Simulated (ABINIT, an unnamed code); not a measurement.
**HgO (P3_221): changed settings of a GW run in ABINIT**

What do changed inputs do to GW on HgO (P3_221)?

Method: PBEsol and many-body steps on it, plane waves, in ABINIT 10.8.3.

Most raw output is cut from this account.

### 1. The structure

It takes space group P3_221 (No. 154, trigonal). Conventional cell: a = 3.747 Å, b = 3.747 Å, c = 8.899 Å, α = 90.00°, β = 90.00°, γ = 120.00°. Nearest to Hg lie 2 O at 2.07 Å. O has 2 Hg at 2.07 Å nearest. Farther neighbours and most contacts between anions are not listed.

The cell and positions are those that the Materials Project relaxed with its own functionals (PBE, PBE+U or r2SCAN), kept fixed. Spin-orbit coupling is left out unless a step names it.

### 2. Screening, 3×3×2 mesh, 170 bands, screening to 141.5 eV

This step: ABINIT 10.8.3; RPA screening on PBEsol, plane waves, norm-conserving pseudopotentials.

The RPA dielectric matrix is built and inverted for each q.

Contents of run.abi:

```
acell 3*1.0 Angstrom
rprim 
  3.747305833896 0.000000000026 0.000000000000
  -1.873652916970 3.245262047891 0.000000000000
  0.000000000000 0.000000000000 8.899035000000
ntypat 2
znucl 80 8
natom 6
typat 1 1 1 2 2 2
xred 
  0.765327000000 0.765327000000 -0.000000000000
  0.234673000000 0.000000000000 0.666666666667
  0.000000000000 0.234673000000 0.333333333333
  0.444925000000 0.444925000000 0.500000000000
  0.555075000000 0.000000000000 0.166666666667
  0.000000000000 0.555075000000 0.833333333333
pp_dirpath "pseudos"
pseudos "Hg.upf, O.upf"
ecut 36
ngkpt 3 3 2
nshiftk 1
shiftk 0 0 0
kptopt 1
chksymbreak 0
istwfk *1
occopt 1
irdwfk 1
optdriver 3
nband 170
ecuteps 5.2
inclvkb 2
awtr 1
symchi 1
indata_prefix "in"
outdata_prefix "out"
tmpdata_prefix "tmp"
```

Command:

```
$ OMP_NUM_THREADS=1 mpirun -n 8 abinit run.abi > log
```

Elapsed: 85 s, on 8 MPI ranks of AMD EPYC 7R43, shared host; peak memory 3.1 GiB.

This step gave:

```yaml
eps_infinity_with_local_fields_on_this_mesh_along_the_program_s_q_direction: 5.213
the_same_without_local_fields: 6.295
plasma_frequency: 31.52 eV
plane_waves_in_the_screening_matrix: 425
```

Local fields lower ε∞ by 17 %. On a Γ-centred mesh this coarse the value itself is usually too large, while a short band sum pulls it down.

### 3. Base

The self-energy is evaluated for the states that the input lists, and the levels follow from it, in one-shot runs by the linearised quasiparticle equation.

This step: G0W0 on PBEsol, plane waves, norm-conserving pseudopotentials.

Edit run.abi of step 2 so:

```diff
@@ -27,8 +27,17 @@
 irdwfk 1
-optdriver 3
+optdriver 4
 nband 170
+gwcalctyp 0
+ecutsigx 36
+symsigma 1
+nkptgw 2
+kptgw 
+  0.0000000000 0.0000000000 0.5000000000
+  0.0000000000 0.0000000000 0.0000000000
+bdgw 
+  38 41
+  38 42
 ecuteps 5.2
-inclvkb 2
-awtr 1
-symchi 1
+irdscr 1
+ppmodel 1
 indata_prefix "in"
```

The job ended after 17 s (8 MPI ranks; peak memory 2.1 GiB; 2.1 min of CPU time).

Numbers from this step:

```yaml
g0w0_gap_on_the_points_computed: 2.365 eV
starting_gap_on_the_mesh: 1.315 eV
k_of_the_valence_top: 0, 0, 0
k_of_the_conduction_bottom: 0, 0, 0
z_at_the_valence_top: 0.769
z_at_the_conduction_bottom: 0.798
least_direct_g0w0_gap_on_the_computed_points: 2.365 eV
```

The gap on the mesh goes from 1.32 eV to 2.37 eV, a correction of +1.05 eV.

### 4. No symmetry in the self-energy

Edit run.abi of step 3 so:

```diff
@@ -31,3 +31,3 @@
 ecutsigx 36
-symsigma 1
+symsigma 0
 nkptgw 2
```

Run time: 40 s. Hardware: 8 MPI ranks; peak memory 2.1 GiB.

Numbers from this step:

```yaml
g0w0_gap_on_the_points_computed: 2.365 eV
starting_gap_on_the_mesh: 1.315 eV
k_of_the_valence_top: 0, 0, 0
k_of_the_conduction_bottom: 0, 0, 0
z_at_the_valence_top: 0.769
z_at_the_conduction_bottom: 0.798
least_direct_g0w0_gap_on_the_computed_points: 2.365 eV
```

Against G0W0 in ABINIT (3×3×2 mesh, 170 bands, screening to 141.5 eV, Godby-Needs plasmon pole), the gap moves by +0.000 eV.

### 5. Point off the mesh

Edit run.abi of step 4 so:

```diff
@@ -31,10 +31,8 @@
 ecutsigx 36
-symsigma 0
-nkptgw 2
+symsigma 1
+nkptgw 1
 kptgw 
-  0.0000000000 0.0000000000 0.5000000000
-  0.0000000000 0.0000000000 0.0000000000
+  0.137 0.291 0
 bdgw 
-  38 41
-  38 42
+  39 40
 ecuteps 5.2
```

The job ended after 3.1 s (8 MPI ranks; peak memory 0.38 GiB).

The run stopped with an error after 3.1 s.

The program's words: k-point [ 1.3700E-01,  2.9100E-01,  0.0000E+00]  not in the list of k points treated in the preparatory SCF run. Change kptgw, or shiftk of previous run.

The fault put into this input: point off the mesh.

### 6. The runs together

Times are wall times on 8 MPI ranks of AMD EPYC 7R43, shared host, good to a factor of about two. A run's time includes the screening step that it read.

```
                           run   mesh  bands  screening cutoff (eV)  DFT gap (eV)  gap on the mesh (eV)  direct (eV)  ε∞ used     time
                          base  3×3×2    170                  141.5         1.315                 2.365        2.365     5.21  1.7 min
no symmetry in the self-energy  3×3×2    170                  141.5         1.315                 2.365        2.365     5.21  2.1 min
```

### 7. Outcome

| Property | Result |
| --- | --- |
| base | 2.365 eV |
| no symmetry in the self-energy | 2.365 eV |
| known limits | not at the basis limit; d shell near the gap, gap tends to lie low; no spin-orbit coupling; coarse k mesh |

No symmetry in the self-energy: no change against base (keys changed: symsigma). Bands and cutoff are finite, so the gap is not at the basis limit. The miss can reach some tenths of an eV and take either sign; the mesh is an error of its own. In the G0W0 runs levels were corrected at 2 k points alone, so a gap called «on the mesh» is the least over those, and an edge elsewhere would be missed. A denser mesh or path gives a starting gap of 1.22 eV: the GW mesh misses a band edge, so its gaps are not the fundamental one. The 3×3×2 mesh is coarse for this cell, which bears on the long-range parts of exchange and screening. A d shell, filled or nearly so, lies near the gap. One-shot GW converges very slowly in bands there, not always from below, and on a semilocal start the gap tends to come out low; starts rich in exact exchange can overshoot instead. The many-body steps are scalar-relativistic: spin-orbit coupling is not in them.

[Paths, hosts, dates, memory and timing lines, banners, echoed tables and standing remarks are left out of the program output.]

[Logs are printed without paths, hosts, clocks, repeated set-up lines and the standing remarks that a program may print on its own settings, such as how far it seeks lower states.]

[Runs of the session that timed out or met a known fault of the program may be left out.]

[Hosts, paths, dates, database ids (printed as entryN), source tags and the programs' standing remarks are cut or masked in the printed files.]

[G0W0 gaps are taken among the corrected bands and points alone; a level outside them can change the order at an edge.]

[Where the unnamed code stands beside ABINIT at settings called matched, ABINIT's density can come from a denser mesh and the files from another edition; pairs whose starting gaps differed by over 0.03 eV were left out, so agreement reads better than it is.]
